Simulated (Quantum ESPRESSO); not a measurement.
## Fe2B: parallel and opposed starts

Wanted: the moments of Fe2B and the energy of each order that was tried.

Method: PBE; plane waves with GBRV 1.5 PBE potentials, no spin-orbit coupling, in Quantum ESPRESSO 7.5.

**Measured values to reproduce.**

For Fe2B, tetragonal CuAl2-type (quoted from earlier experiment), “Structural transformation and magnetic properties of (Fe0.7Co0.3)2B alloys doped with 5d elements: A combined first-principles and experimental study” (2021, arxiv:2104.13724) quotes earlier work: moment (total moment per 3d atom) about 1.9 μB [rounded literature value quoted in introduction; per 3d atom, temperature not stated].

The database entry behind the starting cell differs from later determinations by our own check (0.1 to 0.3 % short, probably kX units), so it need not match the best structure at ambient conditions.

## 1. Set-up

The structure is tetragonal, space group I4/mcm (No. 140). The conventional cell has a = 5.099 Å, b = 5.099 Å, c = 4.240 Å, α = 90.00°, β = 90.00°, γ = 90.00°. Nearest to Fe lie 4 B at 2.18 Å and 3 Fe at 2.41 to 2.43 Å. Nearest to B lie 2 B at 2.12 Å and 8 Fe at 2.18 Å. Farther neighbours are not listed.

Coordinates:

```
CELL_PARAMETERS angstrom
-2.54950 2.54950 2.12000
2.54950 -2.54950 2.12000
2.54950 2.54950 -2.12000
ATOMIC_POSITIONS crystal
Fe 0.16700 0.66700 0.83400
Fe 0.33300 0.16700 0.50000
Fe 0.83300 0.33300 0.16600
Fe 0.66700 0.83300 0.50000
B 0.75000 0.75000 0.00000
B 0.25000 0.25000 0.00000
```

The cell comes from the Crystallography Open Database.

## 2. Run 1 (ferro ++++)

The signs are those of the starting moments on the seeded atoms, the atoms that are given a moment.

ASE passes magmoms on as starting_magnetization. pw.x reads values of 1 or more as Bohr magnetons; where all are smaller, it reads them as fractions of the valence charge.

File pw.py:

```python
from ase import Atoms
from ase.calculators.espresso import Espresso, EspressoProfile

atoms = Atoms(['Fe', 'Fe', 'Fe', 'Fe', 'B', 'B'],
    cell=[[-2.5495, 2.5495, 2.12],
         [2.5495, -2.5495, 2.12],
         [2.5495, 2.5495, -2.12]],
    scaled_positions=[[0.167, 0.667, 0.834],
         [0.333, 0.167, 0.5],
         [0.833, 0.333, 0.166],
         [0.667, 0.833, 0.5],
         [0.75, 0.75, 0.0],
         [0.25, 0.25, 0.0]],
    pbc=True,
    magmoms=[2.8, 2.8, 2.8, 2.8, 0.0, 0.0])
input_data = {
    'control': {'calculation': 'scf', 'prefix': 'pwscf', 'outdir': './tmp', 'disk_io': 'nowf', 'tprnfor': True, 'tstress': True},
    'system': {'ecutwfc': 40.0, 'ecutrho': 280.0, 'nbnd': 52, 'occupations': 'smearing', 'smearing': 'fd', 'degauss': 0.00734986, 'nspin': 2},
    'electrons': {'conv_thr': 1.2e-08, 'electron_maxstep': 150, 'mixing_beta': 0.3},
}
atoms.calc = Espresso(
    profile=EspressoProfile(command='mpirun -n 4 pw.x -nk 4', pseudo_dir='pseudo'),
    pseudopotentials={'B': 'b_pbe_v1.4.uspp.F.UPF', 'Fe': 'fe_pbe_v1.5.uspp.F.UPF'},
    input_data=input_data,
    kpts=(8, 8, 8),
    koffset=(0, 0, 0))
atoms.get_potential_energy()
energy = atoms.calc.results['free_energy']
print(f'free energy: {energy:.6f} eV')
print('site moments (muB):', atoms.get_magnetic_moments().round(3))
```

Command:

```
$ OMP_NUM_THREADS=1 python3 pw.py > pw.log
```

The log of the run:

```text
free energy: -13800.461612 eV
site moments (muB): [ 1.993  1.993  1.993  1.993 -0.13  -0.13 ]

--- espresso.pwo ---
Program PWSCF v.7.5 starts

Warning: card &CELL ignored
Warning: card &FCP ignored
Warning: card &RISM ignored

     Message from routine setup:
     using ibrav=0 with symmetry is DISCOURAGED, use correct ibrav instead

     K-points division:     npool     =       4
     Subspace diagonalization in iterative solution of the eigenvalue problem:

     G-vector sticks info
     --------------------
     sticks:   dense  smooth     PW     G-vecs:    dense   smooth      PW
     Sum        1221     687    249                29397    12681    2693

     Using Slab Decomposition

     bravais-lattice index     =            0
     lattice parameter (alat)  =       7.9040  a.u.
     unit-cell volume          =     371.9654 (a.u.)^3
     number of atoms/cell      =            6
     number of atomic types    =            2
     number of electrons       =        70.00
     number of Kohn-Sham states=           52
     kinetic-energy cutoff     =      40.0000  Ry
     charge density cutoff     =     280.0000  Ry
     scf convergence threshold =      1.2E-08
     mixing beta               =       0.3000
     number of iterations used =            8  plain     mixing
     Exchange-correlation=  SLA  PW   PBX  PBC
                           (   1   4   3   4   0   0   0)

     celldm(1)=   7.904004  celldm(2)=   0.000000  celldm(3)=   0.000000
     celldm(4)=   0.000000  celldm(5)=   0.000000  celldm(6)=   0.000000

     crystal axes: (cart. coord. in units of alat)
               a(1) = (  -0.609546   0.609546   0.506859 )
               a(2) = (   0.609546  -0.609546   0.506859 )
               a(3) = (   0.609546   0.609546  -0.506859 )

     reciprocal axes: (cart. coord. in units 2 pi/alat)
               b(1) = ( -0.000000  0.820282  0.986467 )
               b(2) = (  0.820282 -0.000000  0.986467 )
               b(3) = (  0.820282  0.820282  0.000000 )

     PseudoPot. # 1 for Fe read from file:
     fe_pbe_v1.5.uspp.F.UPF
     Pseudo is Ultrasoft + core correction, Zval = 16.0
     Generated by new atomic code, or converted to UPF format
     Using radial grid of  861 points,  6 beta functions with:
                l(1) =   0
                l(2) =   0
                l(3) =   1
                l(4) =   1
                l(5) =   2
                l(6) =   2
     Q(r) pseudized with  8 coefficients,  rinner =    1.000   1.000   1.000
                                                       1.000   1.000

     PseudoPot. # 2 for B  read from file:
     b_pbe_v1.4.uspp.F.UPF
     Pseudo is Ultrasoft + core correction, Zval =  3.0
     Generated by new atomic code, or converted to UPF format
     Using radial grid of  781 points,  4 beta functions with:
                l(1) =   0
                l(2) =   0
                l(3) =   1
                l(4) =   1
     Q(r) pseudized with  8 coefficients,  rinner =    1.100   1.100   1.100

     atomic species   valence    mass     pseudopotential
     Fe               16.00    55.84500     Fe( 1.00)
     B                 3.00    10.81000     B ( 1.00)

     Starting magnetic structure
     atomic species   magnetization
     Fe              0.175
     B               0.000

     16 Sym. Ops., with inversion, found ( 8 have fractional translation)

   Cartesian axes

     site n.     atom                  positions (alat units)
         1        Fe     tau(   1) = (   0.8131348   0.2035885   0.0000000  )
         2        Fe     tau(   2) = (   0.2035885   0.4059579   0.0000000  )
         3        Fe     tau(   3) = (  -0.2035885   0.4059579   0.5068595  )
         4        Fe     tau(   4) = (   0.4059579   0.2035885   0.5068595  )
         5        B      tau(   5) = (   0.0000000   0.0000000   0.7602892  )
         6        B      tau(   6) = (   0.0000000   0.0000000   0.2534297  )

     number of k points=    59  Fermi-Dirac smearing, width (Ry)=  0.0073
                       cart. coord. in units 2pi/alat
        k(    1) = (   0.0000000   0.0000000   0.0000000), wk =   0.0019531
        k(    2) = (   0.1025353   0.1025353   0.0000000), wk =   0.0078125
        k(    3) = (   0.2050705   0.2050705   0.0000000), wk =   0.0078125
        k(    4) = (   0.3076058   0.3076058   0.0000000), wk =   0.0078125
        k(    5) = (  -0.4101411  -0.4101411   0.0000000), wk =   0.0039062
        [... 54 further k-points ...]

     Dense  grid:    29397 G-vectors     FFT dimensions: (  48,  48,  45)

     Smooth grid:    12681 G-vectors     FFT dimensions: (  32,  32,  32)

     Check: negative core charge=   -0.000056
     Generating pointlists ...
     new r_m :   0.2145 (alat units)  1.6956 (a.u.) for type    1
     new r_m :   0.2091 (alat units)  1.6526 (a.u.) for type    2

     Initial potential from superposition of free atoms

     starting charge      65.9994, renormalised to      70.0000
     Starting wfcs are   60 randomized atomic wfcs

     Self-consistent Calculation

     iteration #  1     ecut=    40.00 Ry     beta= 0.30
     Davidson diagonalization with overlap
     ethr =  1.00E-02,  avg # of iterations =  2.4

     total energy              =   -1011.47062742 Ry
     estimated scf accuracy    <      11.23665191 Ry

     total magnetization       =     6.64 Bohr mag/cell
     absolute magnetization    =     7.05 Bohr mag/cell

     iteration #  2     ecut=    40.00 Ry     beta= 0.30
     Davidson diagonalization with overlap
     ethr =  1.00E-02,  avg # of iterations =  2.0

     total energy              =   -1013.94906168 Ry
     estimated scf accuracy    <       2.32635315 Ry

     total magnetization       =     7.46 Bohr mag/cell
     absolute magnetization    =     8.18 Bohr mag/cell

     iteration #  3     ecut=    40.00 Ry     beta= 0.30
     Davidson diagonalization with overlap
     ethr =  3.32E-03,  avg # of iterations =  1.1

     total energy              =   -1014.29694944 Ry
     estimated scf accuracy    <       0.05650118 Ry

     total magnetization       =     8.03 Bohr mag/cell
     absolute magnetization    =     8.69 Bohr mag/cell

     [... further iterations left out ...]

     iteration # 10     ecut=    40.00 Ry     beta= 0.30
     Davidson diagonalization with overlap
     ethr =  1.55E-09,  avg # of iterations =  2.0

     total energy              =   -1014.31530782 Ry
     estimated scf accuracy    <       0.00000197 Ry

     total magnetization       =     7.74 Bohr mag/cell
     absolute magnetization    =     8.69 Bohr mag/cell

     iteration # 11     ecut=    40.00 Ry     beta= 0.30
     Davidson diagonalization with overlap
     ethr =  1.55E-09,  avg # of iterations =  1.5

     total energy              =   -1014.31530851 Ry
     estimated scf accuracy    <       0.00000007 Ry

     total magnetization       =     7.74 Bohr mag/cell
     absolute magnetization    =     8.68 Bohr mag/cell

     iteration # 12     ecut=    40.00 Ry     beta= 0.30
     Davidson diagonalization with overlap
     ethr =  1.02E-10,  avg # of iterations =  2.0

     total energy              =   -1014.31530861 Ry
     estimated scf accuracy    <       0.00000001 Ry

     total magnetization       =     7.74 Bohr mag/cell
     absolute magnetization    =     8.68 Bohr mag/cell

     iteration # 13     ecut=    40.00 Ry     beta= 0.30
     Davidson diagonalization with overlap
     ethr =  1.79E-11,  avg # of iterations =  2.3

     Magnetic moment per site  (integrated on atomic sphere of radius R)
     atom   1 (R=0.215)  charge= 13.7523  magn=  1.9927
     atom   2 (R=0.215)  charge= 13.7523  magn=  1.9927
     atom   3 (R=0.215)  charge= 13.7523  magn=  1.9927
     atom   4 (R=0.215)  charge= 13.7523  magn=  1.9927
     atom   5 (R=0.209)  charge=  2.0578  magn= -0.1297
     atom   6 (R=0.209)  charge=  2.0578  magn= -0.1297

     End of self-consistent calculation

     Number of k-points >= 100: set verbosity='high' to print the bands.

     the Fermi energy is    18.0912 ev

!    total energy              =   -1014.31530865 Ry
     estimated scf accuracy    <          2.6E-09 Ry
     smearing contrib. (-TS)   =      -0.01075335 Ry
     internal energy E=F+TS    =   -1014.30455531 Ry

     The total energy is F=E-TS. E is the sum of the following terms:
     one-electron contribution =    -484.42417522 Ry
     hartree contribution      =     284.87267466 Ry
     xc contribution           =    -122.91000292 Ry
     ewald contribution        =    -691.84305182 Ry

     total magnetization       =     7.74 Bohr mag/cell
     absolute magnetization    =     8.68 Bohr mag/cell

     convergence has been achieved in  13 iterations

     Forces acting on atoms (cartesian axes, Ry/au):

     atom    1 type  1   force =     0.00002584    0.00002584    0.00000000
     atom    2 type  1   force =     0.00002584   -0.00002584   -0.00000000
     atom    3 type  1   force =    -0.00002584   -0.00002584    0.00000000
     atom    4 type  1   force =    -0.00002584    0.00002584    0.00000000
     atom    5 type  2   force =     0.00000000   -0.00000000    0.00000000
     atom    6 type  2   force =    -0.00000000    0.00000000   -0.00000000

     Total force =     0.000073     Total SCF correction =     0.000271
     SCF correction compared to forces is large: reduce conv_thr to get better values

     Computing stress (Cartesian axis) and pressure

          total   stress  (Ry/bohr**3)                   (kbar)     P=      -39.54
  -0.00031771  -0.00000000   0.00000000          -46.74       -0.00        0.00
  -0.00000000  -0.00031771   0.00000000           -0.00      -46.74        0.00
   0.00000000   0.00000000  -0.00017097            0.00        0.00      -25.15

=------------------------------------------------------------------------------=
   JOB DONE.
=------------------------------------------------------------------------------=
```

The job ended after 84 s (4 MPI ranks of Arm Neoverse N1, shared host; peak memory 0.59 GiB; 5.6 min of CPU time).

Spin moment in the atom's sphere by atom:

| atom | spin moment in the atom's sphere (μB) |
| --- | --- |
| Fe1 | 1.99 |
| Fe2 | 1.99 |
| Fe3 | 1.99 |
| Fe4 | 1.99 |
| B5 | -0.13 |
| B6 | -0.13 |

Read from the output:

```yaml
smearing_term_ts: 0.1463 eV
pressure: -3.954 GPa
magnetization: 7.736 μB
absolute_magnetization: 8.678 μB
final_state: ferromagnetic
```

## 3. Start 2: antiferro ++−−

Changes to pw.py since step 2:

```diff
@@ -14,6 +14,6 @@
     pbc=True,
-    magmoms=[2.8, 2.8, 2.8, 2.8, 0.0, 0.0])
+    magmoms=[2.8, 2.8, -2.8, -2.8, 0.0, 0.0])
 input_data = {
     'control': {'calculation': 'scf', 'prefix': 'pwscf', 'outdir': './tmp', 'disk_io': 'nowf', 'tprnfor': True, 'tstress': True},
-    'system': {'ecutwfc': 40.0, 'ecutrho': 280.0, 'nbnd': 52, 'occupations': 'smearing', 'smearing': 'fd', 'degauss': 0.00734986, 'nspin': 2},
+    'system': {'ecutwfc': 40.0, 'ecutrho': 280.0, 'nbnd': 46, 'occupations': 'smearing', 'smearing': 'fd', 'degauss': 0.00734986, 'nspin': 2},
     'electrons': {'conv_thr': 1.2e-08, 'electron_maxstep': 150, 'mixing_beta': 0.3},
```

Command:

```
$ OMP_NUM_THREADS=1 python3 pw.py > pw.log
```

The log of the run:

```text
[banner, memory and clock lines left out]
free energy: -13799.585259 eV
site moments (muB): [ 1.135  1.135 -1.135 -1.135  0.     0.   ]

--- espresso.pwo ---
Program PWSCF v.7.5 starts

Warning: card &CELL ignored
Warning: card &FCP ignored
Warning: card &RISM ignored

     Message from routine setup:
     using ibrav=0 with symmetry is DISCOURAGED, use correct ibrav instead

     bravais-lattice index     =            0
     lattice parameter (alat)  =       7.9040  a.u.
     unit-cell volume          =     371.9654 (a.u.)^3
     number of atoms/cell      =            6
     number of atomic types    =            3
     number of electrons       =        70.00
     number of Kohn-Sham states=           46
     kinetic-energy cutoff     =      40.0000  Ry
     charge density cutoff     =     280.0000  Ry
     scf convergence threshold =      1.2E-08
     mixing beta               =       0.3000
     number of iterations used =            8  plain     mixing
     Exchange-correlation=  SLA  PW   PBX  PBC
                           (   1   4   3   4   0   0   0)

     celldm(1)=   7.904004  celldm(2)=   0.000000  celldm(3)=   0.000000
     celldm(4)=   0.000000  celldm(5)=   0.000000  celldm(6)=   0.000000

     crystal axes: (cart. coord. in units of alat)
               a(1) = (  -0.609546   0.609546   0.506859 )
               a(2) = (   0.609546  -0.609546   0.506859 )
               a(3) = (   0.609546   0.609546  -0.506859 )

     reciprocal axes: (cart. coord. in units 2 pi/alat)
               b(1) = ( -0.000000  0.820282  0.986467 )
               b(2) = (  0.820282 -0.000000  0.986467 )
               b(3) = (  0.820282  0.820282  0.000000 )

     PseudoPot. # 1 for Fe read from file:
     fe_pbe_v1.5.uspp.F.UPF
     Pseudo is Ultrasoft + core correction, Zval = 16.0

     PseudoPot. # 2 for Fe read from file:
     fe_pbe_v1.5.uspp.F.UPF
     Pseudo is Ultrasoft + core correction, Zval = 16.0

     PseudoPot. # 3 for B  read from file:
     b_pbe_v1.4.uspp.F.UPF
     Pseudo is Ultrasoft + core correction, Zval =  3.0

     atomic species   valence    mass     pseudopotential
     Fe               16.00    55.84500     Fe( 1.00)
     Fe1              16.00    55.84500     Fe( 1.00)
     B                 3.00    10.81000     B ( 1.00)

     Starting magnetic structure
     atomic species   magnetization
     Fe              0.175
     Fe1            -0.175
     B               0.000

      4 Sym. Ops. (no inversion) found ( 2 have fractional translation)

   Cartesian axes

     site n.     atom                  positions (alat units)
         1        Fe     tau(   1) = (   0.8131348   0.2035885   0.0000000  )
         2        Fe     tau(   2) = (   0.2035885   0.4059579   0.0000000  )
         3        Fe1    tau(   3) = (  -0.2035885   0.4059579   0.5068595  )
         4        Fe1    tau(   4) = (   0.4059579   0.2035885   0.5068595  )
         5        B      tau(   5) = (   0.0000000   0.0000000   0.7602892  )
         6        B      tau(   6) = (   0.0000000   0.0000000   0.2534297  )

     number of k points=    95  Fermi-Dirac smearing, width (Ry)=  0.0073
                       cart. coord. in units 2pi/alat
        k(    1) = (   0.0000000   0.0000000   0.0000000), wk =   0.0019531
        k(    2) = (   0.1025353   0.1025353   0.0000000), wk =   0.0078125
        k(    3) = (   0.2050705   0.2050705   0.0000000), wk =   0.0078125
        k(    4) = (   0.3076058   0.3076058   0.0000000), wk =   0.0078125
        k(    5) = (  -0.4101411  -0.4101411   0.0000000), wk =   0.0039062
        [... 90 further k-points ...]

     Dense  grid:    29397 G-vectors     FFT dimensions: (  48,  48,  45)

     Smooth grid:    12681 G-vectors     FFT dimensions: (  32,  32,  32)

     Check: negative core charge=   -0.000056
     Generating pointlists ...
     new r_m :   0.2145 (alat units)  1.6956 (a.u.) for type    1
     new r_m :   0.2145 (alat units)  1.6956 (a.u.) for type    2
     new r_m :   0.2091 (alat units)  1.6526 (a.u.) for type    3

     Initial potential from superposition of free atoms

     starting charge      65.9994, renormalised to      70.0000
     Starting wfcs are   60 randomized atomic wfcs

     Self-consistent Calculation

     iteration #  1     ecut=    40.00 Ry     beta= 0.30
     Davidson diagonalization with overlap
     ethr =  1.00E-02,  avg # of iterations =  2.0

     total energy              =   -1011.39339219 Ry
     estimated scf accuracy    <      11.36222882 Ry

     total magnetization       =    -0.00 Bohr mag/cell
     absolute magnetization    =     7.13 Bohr mag/cell

     iteration #  2     ecut=    40.00 Ry     beta= 0.30
     Davidson diagonalization with overlap
     ethr =  1.00E-02,  avg # of iterations =  2.7

     total energy              =   -1013.89751160 Ry
     estimated scf accuracy    <       2.19500656 Ry

     total magnetization       =     0.00 Bohr mag/cell
     absolute magnetization    =     7.34 Bohr mag/cell

     [... further iterations left out ...]

     iteration # 26     ecut=    40.00 Ry     beta= 0.30
     Davidson diagonalization with overlap
     ethr =  5.03E-11,  avg # of iterations =  2.0

     total energy              =   -1014.25089788 Ry
     estimated scf accuracy    <       0.00000008 Ry

     total magnetization       =     0.00 Bohr mag/cell
     absolute magnetization    =     4.94 Bohr mag/cell

     iteration # 27     ecut=    40.00 Ry     beta= 0.30
     Davidson diagonalization with overlap
     ethr =  5.03E-11,  avg # of iterations =  1.0

     Magnetic moment per site  (integrated on atomic sphere of radius R)
     atom   1 (R=0.215)  charge= 13.7554  magn=  1.1351
     atom   2 (R=0.215)  charge= 13.7554  magn=  1.1351
     atom   3 (R=0.215)  charge= 13.7554  magn= -1.1354
     atom   4 (R=0.215)  charge= 13.7554  magn= -1.1354
     atom   5 (R=0.209)  charge=  2.0462  magn=  0.0000
     atom   6 (R=0.209)  charge=  2.0462  magn=  0.0000

     End of self-consistent calculation

     Number of k-points >= 100: set verbosity='high' to print the bands.

     the Fermi energy is    18.0688 ev

!    total energy              =   -1014.25089790 Ry
     estimated scf accuracy    <          3.3E-09 Ry
     smearing contrib. (-TS)   =      -0.02438502 Ry
     internal energy E=F+TS    =   -1014.22651288 Ry

     The total energy is F=E-TS. E is the sum of the following terms:
     one-electron contribution =    -484.32081888 Ry
     hartree contribution      =     284.54129017 Ry
     xc contribution           =    -122.60393235 Ry
     ewald contribution        =    -691.84305182 Ry

     total magnetization       =    -0.00 Bohr mag/cell
     absolute magnetization    =     4.94 Bohr mag/cell

     convergence has been achieved in  27 iterations

     Forces acting on atoms (cartesian axes, Ry/au):

     atom    1 type  1   force =    -0.00506470   -0.00960575   -0.00000000
     atom    2 type  1   force =    -0.00506470    0.00960575   -0.00000000
     atom    3 type  2   force =     0.00506665    0.00960638    0.00000000
     atom    4 type  2   force =     0.00506665   -0.00960638   -0.00000000
     atom    5 type  3   force =    -0.00000195   -0.00000000    0.00000000
     atom    6 type  3   force =    -0.00000195   -0.00000000    0.00000000

     Total force =     0.021720     Total SCF correction =     0.000051

     Computing stress (Cartesian axis) and pressure

          total   stress  (Ry/bohr**3)                   (kbar)     P=     -125.35
  -0.00096807   0.00000000  -0.00000000         -142.41        0.00       -0.00
   0.00000000  -0.00085613  -0.00000000            0.00     -125.94       -0.00
   0.00000000   0.00000000  -0.00073204            0.00        0.00     -107.69
```

The job ended after 3.8 min (4 MPI ranks; peak memory 0.66 GiB; 15 min of CPU time).

Spin moment in the atom's sphere by atom:

| atom | spin moment in the atom's sphere (μB) |
| --- | --- |
| Fe1 | 1.14 |
| Fe2 | 1.14 |
| Fe3 | -1.14 |
| Fe4 | -1.14 |
| B5 | 0.00 |
| B6 | 0.00 |

This step gave:

* smearing term TS: 0.3318 eV
* pressure: -12.53 GPa
* magnetization: 0 μB
* absolute magnetization: 4.941 μB
* final state: antiferromagnetic

[end of part 1 of 2]

[Logs and program files are shortened in this print: banners, set-up blocks, solver, clock and traceback lines can be left out without a mark of their own.]

[Logs are printed without paths, hosts, clocks, repeated set-up lines and the standing remarks that a program may print on its own settings, such as how far it seeks lower states.]

[Hosts, paths, dates, database ids (printed as entryN), source tags and the programs' standing remarks are cut or masked in the printed files.]

[Where a cell is said to come from a database of computed structures, the database is the Materials Project.]
